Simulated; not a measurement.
# Ir (Fm-3m) as a conductor: channels at the Fermi level, part 2 of 3

Wanted: the ballistic conductance of Ir (Fm-3m) along low-index directions, as a figure of merit for narrow wires.

unnamed code; plane-wave DFT, PBE, fully relativistic PAW files, spin-orbit coupling; ballistic transport by layer matching (Landauer), zero bias.

So far, lead conductance per cell (G₀): step 3 (current along the normal of (100)) 1.84.

## Step 4: Current along the normal of (110)

The cell is set up so that its first two vectors span the (110) plane. A perfect crystal passes every channel, so the count of right-moving states at the Fermi level is the result.

This run holds the same structure in another cell (b 2.709 → 3.831 Å, c 3.831 → 2.709 Å).

File input.yaml:

```yaml
crystal:
  lattice:
    - [2.7090675001, 0.0, 0.0]
    - [0.0, 3.8312, 0.0]
    - [0.0, 0.0, 2.7090675001]
  atoms:
    - { symbol: Ir, position: [0.0, 0.0, 0.0] }
    - { symbol: Ir, position: [0.5, 0.5, 0.5] }
hamiltonian:
  xc: pbe
  pseudopotentials: { kind: paw_fr }
scf:
  occupations: { method: fermi_dirac, width: 0.1 }
magnetization:
  noncollinear: true
  spin_orbit: true
kpoints:
  mp_grid: { grid: [15, 10, 15] }
output:
  transmission:
    leads: [[0, 0]]
    kmesh: [26, 20]
    e_range: [-0.27, 0.27]
    de: 0.036
```

Started as:

```console
$ dft run input.yaml --threads 2 --pin off --max-ram 4096MiB --backend cpu --events-out ev --progress --plain --runs-dir out
```

Numbers of over 12 decimals in the logs are rounded to 6 here.

Output:

```text
[...]
Crystal: 2 atoms, lattice volume = 28.117 Å³
Basis set: ecut = 420 eV, 537 PW (Γ)
Bands: 42, of which v1, the nominal top of the filled ones, is band 34 counted from 1 (33 counted from 0)
Symmetry: 32 space group operations + 32 with time reversal
[...]
k-points: 216 of 2250
Projection manifold: j_resolved (fully-relativistic pseudo-atomic orbitals)
[...]
SCF iter   1: F=—  HF=-23934.503479 eV  |F-HF|=—  |Δ(HF+E_count)|=         —  Δρ=4.81e-2  dr2=4.52e-1  dr2_m=0.00e0 (ungated)  ethr=3.10e-3  |M|=0.00e0 ∫|m|=0.00e0 μB  |m|>n=0.0e0 m-floor=0.0e0 τ_xc=0.0e0  β_m=0.30  ⟨swp⟩=6.7  Hψ=19510  notcnv=0  defer=12
[...]
SCF iter   7: F=-23934.352979 eV  HF=-23934.352979 eV  |F-HF|=1.09e-10  |Δ(HF+E_count)|=   1.25e-9  Δρ=1.25e-6  dr2=2.08e-10  dr2_m=0.00e0 (ungated)  ethr=2.68e-11  |M|=0.00e0 ∫|m|=0.00e0 μB  |m|>n=0.0e0 m-floor=0.0e0 τ_xc=0.0e0  ⟨swp⟩=1.0  Hψ=11733  notcnv=0
SCF 1 converged in 7 iterations: F = -23934.352979 eV  dr2 = 2.08e-10
[...]
transmission: 64 of 616 steps passed
transmission: 124 of 616 steps passed
[...]
transmission: 616 of 616 steps passed
SCF converged after 7 iterations
Magnetization: |M| = 0.0000 μB,  M = (+0.0000, +0.0000, +0.0000) μB
Absolute magnetization: 0.0000 μB (∫|m|)
  site 0: m = (+0.0000, +0.0000, +0.0000) μB, |m| = 0.0000 μB  (R = 1.12 Å)
  site 1: m = (+0.0000, +0.0000, +0.0000) μB, |m| = 0.0000 μB  (R = 1.12 Å)
Free energy (F): -23934.352979 eV
[...]
Internal energy: -23934.294847 eV  (E = F + TS)
E sigma→0 (E₀):  -23934.323913 eV
Entropy (-TS):   -0.058132 eV (-29.066 meV/atom)
Fermi energy:    26.105931 eV
[...]
--- Band table (eV; the first three rows and the last of 216) ---
  k-point 0: bands = [... 30 lower, 24.9988, 24.9988, 26.8028, 26.8028, 27.2484, 27.2484, 27.4577, 27.4577, ... 4 higher]
  k-point 1: bands = [... 30 lower, 25.0020, 25.0020, 26.0228, 26.0228, 26.7301, 26.7301, 27.6692, 27.6692, ... 4 higher]
  k-point 2: bands = [... 30 lower, 24.8115, 24.8115, 25.0388, 25.0388, 26.2682, 26.2682, 27.4466, 27.4466, ... 4 higher]
  k-point 215: bands = [... 30 lower, 24.3330, 24.3330, 27.4955, 27.4955, 27.4955, 27.4955, 33.4794, 33.4794, ... 4 higher]
--- Transmission ---
  basis      : 89 plane waves across, 4 finite elements along
  points     : 154, standing for a mesh of 26 x 20
[...]
crystal 0  : Ir2, at the sites [0, 0], period 2.7091 Å: whole cells are its period
[...]
filled         : 7.7 meV over the level at which it is neutral
    channels       : 5.353846e0 of both spins
[...]
slowest decay  : 0.0716 /Å at (0.4615, 0.3000)
```

Wall time 5 min (2 threads of AMD EPYC 9R45, shared host); peak memory 0.68 GiB; 9.6 min of CPU time.

Numbers from this step:

| Item | Value |
| --- | --- |
| cell area | 10.38 Å² |
| ballistic conductance of the lead | 1.97e15 S/m² |
| estimated errors of the lead's conductance | 0, 4.6, 0.2 % (band edges, k-mesh, distance from neutral) |
| lead conductance per cell | 2.634 G₀ |

Both spins together. Open channels, zone mean, lead against energy, zero at the Fermi level:

```tsv
energy (eV)	open channels, zone mean, lead
-0.270	4.88
-0.234	4.89
-0.198	4.98
-0.162	4.99
-0.126	5.02
-0.090	5.14
-0.054	5.13
-0.018	5.25
0.018	5.35
0.054	5.32
0.090	5.25
0.126	5.21
0.162	5.21
0.198	5.41
0.234	5.45
0.270	5.65
```

Open channels over k1 and k2. At -0.0180 eV from the Fermi level (the log's summary may quote the solved energy on the other side of it), spin spinor.

Values, 12 rows by 16 columns, each cell a mean:
```
 0.0  1.0  6.8  6.1  6.1  6.2  5.9  6.0  6.0  6.0  5.8  6.5  6.0  6.6  5.0  0.0
 0.0  0.6  3.9  6.2  7.6  8.0  7.4  6.2  6.0  6.5  7.8  7.9  7.4  5.4  2.4  0.2
 0.5  1.8  2.0  4.3  5.6  5.6  5.6  6.6  6.5  6.0  5.6  5.6  5.5  3.1  2.0  1.5
 8.0  6.6  2.7  3.8  4.0  4.0  5.4  6.0  6.0  5.9  4.7  4.0  4.0  3.1  4.1  7.5
 8.8  8.1  5.0  3.9  4.0  4.0  5.9  7.0  7.6  6.4  5.1  4.0  4.0  3.4  7.0  8.5
12.0 10.4  7.6  5.7  4.0  4.6  5.9  7.2  8.0  6.5  5.6  4.1  4.2  6.8  8.4 11.4
10.4  8.6  6.1  4.0  4.0  4.0  5.7  7.2  8.0  6.5  4.9  4.0  4.0  4.2  7.4  9.5
 8.0  7.4  3.7  3.8  4.0  4.0  6.2  6.2  6.4  6.2  5.3  4.0  4.0  3.1  5.5  7.8
 3.7  3.5  2.0  3.8  4.0  4.0  4.2  6.3  6.5  5.2  4.0  4.0  4.0  3.1  2.4  4.1
 0.0  1.0  2.9  5.7  8.0  8.0  7.8  6.5  6.0  7.0  8.0  8.0  7.8  4.2  2.1  0.5
 0.0  0.7  5.5  6.2  6.5  7.4  6.4  6.0  6.0  6.1  6.8  7.2  6.4  6.2  3.7  0.0
 0.0  1.2  8.0  7.3  5.5  4.4  4.7  6.3  7.2  5.4  4.4  4.7  6.5  7.6  6.2  0.0
```
Columns: k1 (b1) from -0.5 to 0.462; rows upwards: k2 (b2) from -0.5 to 0.45.

Spin spinor, k parallel (0, 0); listed up to 1.5 Å⁻¹. Table of Im kz of the slowest decaying states by energy, zero at the Fermi level:

```tsv
energy (eV)	decay 1 (Å⁻¹)	decay 2 (Å⁻¹)	decay 3 (Å⁻¹)	decay 4 (Å⁻¹)
-0.270	0.442	0.491	0.679	1.05
-0.234	0.450	0.491	0.681	1.05
-0.198	0.457	0.491	0.683	1.05
-0.162	0.464	0.491	0.685	1.05
-0.126	0.471	0.490	0.687	1.06
-0.090	0.477	0.490	0.689	1.06
-0.054	0.484	0.490	0.691	1.06
-0.018	0.490	0.490	0.693	1.06
0.018	0.490	0.496	0.694	1.07
0.054	0.490	0.502	0.696	1.07
0.090	0.490	0.508	0.697	1.07
0.126	0.490	0.513	0.699	1.07
0.162	0.490	0.519	0.700	1.07
0.198	0.490	0.524	0.702	1.08
0.234	0.489	0.529	0.703	1.08
0.270	0.489	0.534	0.704	1.08
```

Slowest decay crystal 0 over k1 and k2. At -0.0180 eV from the Fermi level (the log's summary may quote the solved energy on the other side of it), spin spinor.

Ten even steps from '_' (0.000) to '@' (0.209):
```
****%%__________________________________________%%**
##****__________________________________________****
##**==__________________________________________==**
**==______________________________________________==
::__________________________________________________
____________________________________________________
____________________________________________________
____________________________________________________
____________________________________________________
____________________________________________________
____________________________________________________
____________________________________________________
____________________________________________________
____________________________________________________
::__________________________________________________
**==______________________________________________==
##**==__________________________________________==**
##****__________________________________________****
****%%__________________________________________%%**
++**@@__________________________________________@@**
```
Columns: k1 (b1) from -0.5 to 0.462; rows upwards: k2 (b2) from -0.5 to 0.45.

The ballistic conductance of the lead is 2.0e15 S/m², 1.2 % over the 1.9e15 S/m² of the last finished run, within the error estimates, leads' steps apart, of 6.9 and 4.6 %.

## Step 5: Current along the normal of (111)

The cell is set up so that its first two vectors span the (111) plane. A perfect crystal passes every channel, so the count of right-moving states at the Fermi level is the result.

System of this step: Ir. The structure is cubic, space group Fm-3m (No. 225). Conventional cell: a = 3.831 Å, b = 3.831 Å, c = 3.831 Å, α = 90.00°, β = 90.00°, γ = 90.00°. Nearest to Ir lie 12 Ir at 2.71 Å. built on the (1 1 1) plane.

input.yaml, the sections that differ from step 4:

```yaml
crystal:
  lattice:
    - [2.7090675001, 0.0, 0.0]
    - [-1.35453375, 2.3461212756, 0.0]
    - [0.0, 0.0, 6.635833054]
  atoms:
    - { symbol: Ir, position: [0.0, 0.0, 0.0] }
    - { symbol: Ir, position: [0.3333333333, 0.6666666667, 0.3333333333] }
    - { symbol: Ir, position: [0.6666666667, 0.3333333333, 0.6666666667] }
kpoints:
  mp_grid: { grid: [17, 17, 6] }
output:
  transmission:
    leads: [[0, 0]]
    kmesh: [30, 30]
    e_range: [-0.27, 0.27]
    de: 0.036
# hamiltonian, scf, magnetization: as in step 4
```

Output:

```text
[...]
Crystal: 3 atoms, lattice volume = 42.176 Å³
Basis set: ecut = 420 eV, 845 PW (Γ)
Bands: 62, of which v1, the nominal top of the filled ones, is band 51 counted from 1 (50 counted from 0)
Symmetry: 36 space group operations + 36 with time reversal
[...]
k-points: 180 of 1734
Projection manifold: j_resolved (fully-relativistic pseudo-atomic orbitals)
[...]
SCF iter   1: F=—  HF=-35901.754451 eV  |F-HF|=—  |Δ(HF+E_count)|=         —  Δρ=4.82e-2  dr2=6.84e-1  dr2_m=0.00e0 (ungated)  ethr=3.10e-3  |M|=0.00e0 ∫|m|=0.00e0 μB  |m|>n=0.0e0 m-floor=0.0e0 τ_xc=0.0e0  β_m=0.30  ⟨swp⟩=6.7  Hψ=23594  notcnv=0  defer=26
[...]
spin=Noncollinear: Kerker preconditioning applied to the charge; magnetization (m_x, m_y, m_z) channels mix plain (no charge-response kernel on spin).
SCF iter   2: F=—  HF=-35901.636049 eV  |F-HF|=—  |Δ(HF+E_count)|=   1.18e-1  Δρ=3.47e-2  dr2=3.42e-1  dr2_m=0.00e0 (ungated)  ethr=1.34e-3  |M|=0.00e0 ∫|m|=0.00e0 μB  |m|>n=0.0e0 m-floor=0.0e0 τ_xc=0.0e0  β_m=0.65  ⟨swp⟩=1.9  Hψ=6920  notcnv=0  defer=108
[...]
SCF iter   7: F=-35901.527762 eV  HF=-35901.527762 eV  |F-HF|=1.82e-10  |Δ(HF+E_count)|=   2.60e-8  Δρ=1.70e-6  dr2=5.30e-10  dr2_m=0.00e0 (ungated)  ethr=1.17e-10  |M|=0.00e0 ∫|m|=0.00e0 μB  |m|>n=0.0e0 m-floor=0.0e0 τ_xc=0.0e0  ⟨swp⟩=1.0  Hψ=14476  notcnv=0
SCF 1 converged in 7 iterations: F = -35901.527762 eV  dr2 = 5.30e-10
[...]
transmission: 120 of 1092 steps passed
transmission: 228 of 1092 steps passed
[...]
transmission: 1092 of 1092 steps passed
SCF converged after 7 iterations
Magnetization: |M| = 0.0000 μB,  M = (+0.0000, +0.0000, +0.0000) μB
Absolute magnetization: 0.0000 μB (∫|m|)
  site 0: m = (+0.0000, +0.0000, +0.0000) μB, |m| = 0.0000 μB  (R = 1.12 Å)
  site 1: m = (+0.0000, +0.0000, +0.0000) μB, |m| = 0.0000 μB  (R = 1.12 Å)
  site 2: m = (+0.0000, +0.0000, +0.0000) μB, |m| = 0.0000 μB  (R = 1.12 Å)
Free energy (F): -35901.527762 eV
[...]
Internal energy: -35901.443667 eV  (E = F + TS)
E sigma→0 (E₀):  -35901.485715 eV
Entropy (-TS):   -0.084095 eV (-28.032 meV/atom)
Fermi energy:    26.077174 eV
[...]
--- Band table (eV; the first three rows and the last of 180) ---
  k-point 0: bands = [... 47 lower, 22.8053, 24.9974, 24.9974, 24.9985, 24.9985, 25.6471, 25.6471, 25.6471, ... 7 higher]
  k-point 1: bands = [... 47 lower, 23.5007, 24.9391, 24.9391, 24.9778, 24.9778, 25.0804, 25.0804, 25.6466, ... 7 higher]
  k-point 2: bands = [... 47 lower, 24.6040, 24.7035, 24.7035, 24.7901, 24.7901, 24.9505, 24.9505, 25.2240, ... 7 higher]
  k-point 179: bands = [... 47 lower, 24.3470, 26.6652, 26.6652, 26.8268, 26.8268, 26.8268, 26.8268, 32.1016, ... 7 higher]
--- Transmission ---
  basis      : 55 plane waves across, 12 finite elements along
  points     : 91, standing for a mesh of 30 x 30
[...]
crystal 0  : Ir3, at the sites [0, 0], period 6.6358 Å: whole cells are its period
[...]
filled         : 16.9 meV under the level at which it is neutral
    channels       : 2.937778e0 of both spins
[...]
slowest decay  : 0.0928 /Å at (0.3333, 0.3333)
```

It took 2.6 min on 2 threads; peak memory 0.87 GiB.

This step gave:

```yaml
free_energy: -35901.5278 eV
energy_at_zero_smearing: -35901.4857 eV
fermi_energy: 26.08 eV
cell_area: 6.356 Å²
ballistic_conductance_of_the_lead: 1.81e15 S/m²
estimated_errors_of_the_lead_s_conductance: 0, 6.5, 0 % (band edges, k-mesh, distance from neutral)
lead_conductance_per_cell: 1.485 G₀
```

Both spins together. The open channels, zone mean, lead by energy, zero at the Fermi level:

```tsv
energy (eV)	open channels, zone mean, lead
-0.270	2.84
-0.234	2.91
-0.198	2.92
-0.162	2.98
-0.126	3.06
-0.090	3.04
-0.054	2.96
-0.018	2.98
0.018	2.94
0.054	2.96
0.090	3.04
0.126	3.04
0.162	3.03
0.198	3.11
0.234	3.14
0.270	3.12
```

Open channels over k1 and k2. At -0.0180 eV from the Fermi level (the log's summary may quote the solved energy on the other side of it), spin spinor.

Values, 12 rows by 16 columns, each cell a mean:
```
3.17 2.96 3.47 2.24 2.00 2.00 2.93 3.20 3.60 2.11 1.60 1.55 2.00 2.00 1.33 1.81
2.80 3.55 4.11 2.24 3.17 3.60 2.67 2.83 3.60 3.60 2.51 1.71 2.43 1.68 2.08 1.81
2.00 2.00 2.43 3.60 4.00 4.00 4.00 4.00 3.63 2.29 2.43 2.00 2.00 2.11 2.32 2.00
2.00 2.00 4.13 3.60 4.00 4.00 4.00 4.00 4.00 3.84 3.60 3.17 2.00 2.00 1.09 1.63
2.80 2.85 2.91 3.60 4.00 4.00 4.00 4.00 4.00 4.00 4.00 3.57 2.53 2.91 2.80 2.00
3.60 3.23 3.44 3.60 4.00 4.00 4.00 4.00 4.00 4.00 4.00 4.00 3.55 3.28 3.23 3.60
2.80 2.48 3.73 2.61 3.47 4.00 4.00 4.00 4.00 4.00 4.00 4.00 4.00 2.77 3.25 3.20
2.43 1.25 2.67 2.08 3.25 3.57 4.00 4.00 4.00 4.00 4.00 4.00 4.00 3.09 3.31 2.40
2.00 1.68 2.11 2.00 2.00 3.07 3.17 3.81 4.00 4.00 4.00 4.00 4.00 3.09 3.28 2.00
2.00 2.00 1.95 1.84 2.00 2.00 2.48 3.01 3.20 3.20 3.20 3.20 3.20 2.51 2.80 2.37
2.43 1.09 2.27 2.21 2.05 1.20 2.80 3.01 3.81 2.91 3.44 3.60 2.43 3.44 3.63 3.20
3.23 1.89 2.37 2.00 2.00 1.89 2.32 3.07 3.81 2.80 2.59 2.00 2.00 2.48 2.88 3.63
```
Columns: k1 (b1) from -0.5 to 0.467; rows upwards: k2 (b2) from -0.5 to 0.467.

Spin spinor, k parallel (0, 0); listed up to 1.5 Å⁻¹. Table of Im kz of the slowest decaying states by energy, zero at the Fermi level:

```tsv
energy (eV)	decay 1 (Å⁻¹)	decay 2 (Å⁻¹)	decay 3 (Å⁻¹)	decay 4 (Å⁻¹)
-0.270	0.160	0.487	0.578	0.710
-0.234	0.163	0.495	0.586	0.712
-0.198	0.166	0.503	0.593	0.713
-0.162	0.169	0.511	0.600	0.715
-0.126	0.172	0.518	0.607	0.716
-0.090	0.175	0.526	0.613	0.717
-0.054	0.178	0.533	0.619	0.719
-0.018	0.180	0.539	0.626	0.720
0.018	0.182	0.546	0.632	0.722
0.054	0.185	0.552	0.637	0.723
0.090	0.187	0.559	0.643	0.724
0.126	0.189	0.565	0.648	0.725
0.162	0.191	0.570	0.654	0.727
0.198	0.193	0.576	0.659	0.728
0.234	0.194	0.582	0.664	0.729
0.270	0.196	0.587	0.669	0.730
```

(Continued in part 3 of 3.)

[Logs are printed without paths, hosts, clocks, repeated set-up lines and the standing remarks that a program may print on its own settings, such as how far it seeks lower states.]

[Hosts, paths, dates, database ids (printed as entryN), source tags and the programs' standing remarks are cut or masked in the printed files.]
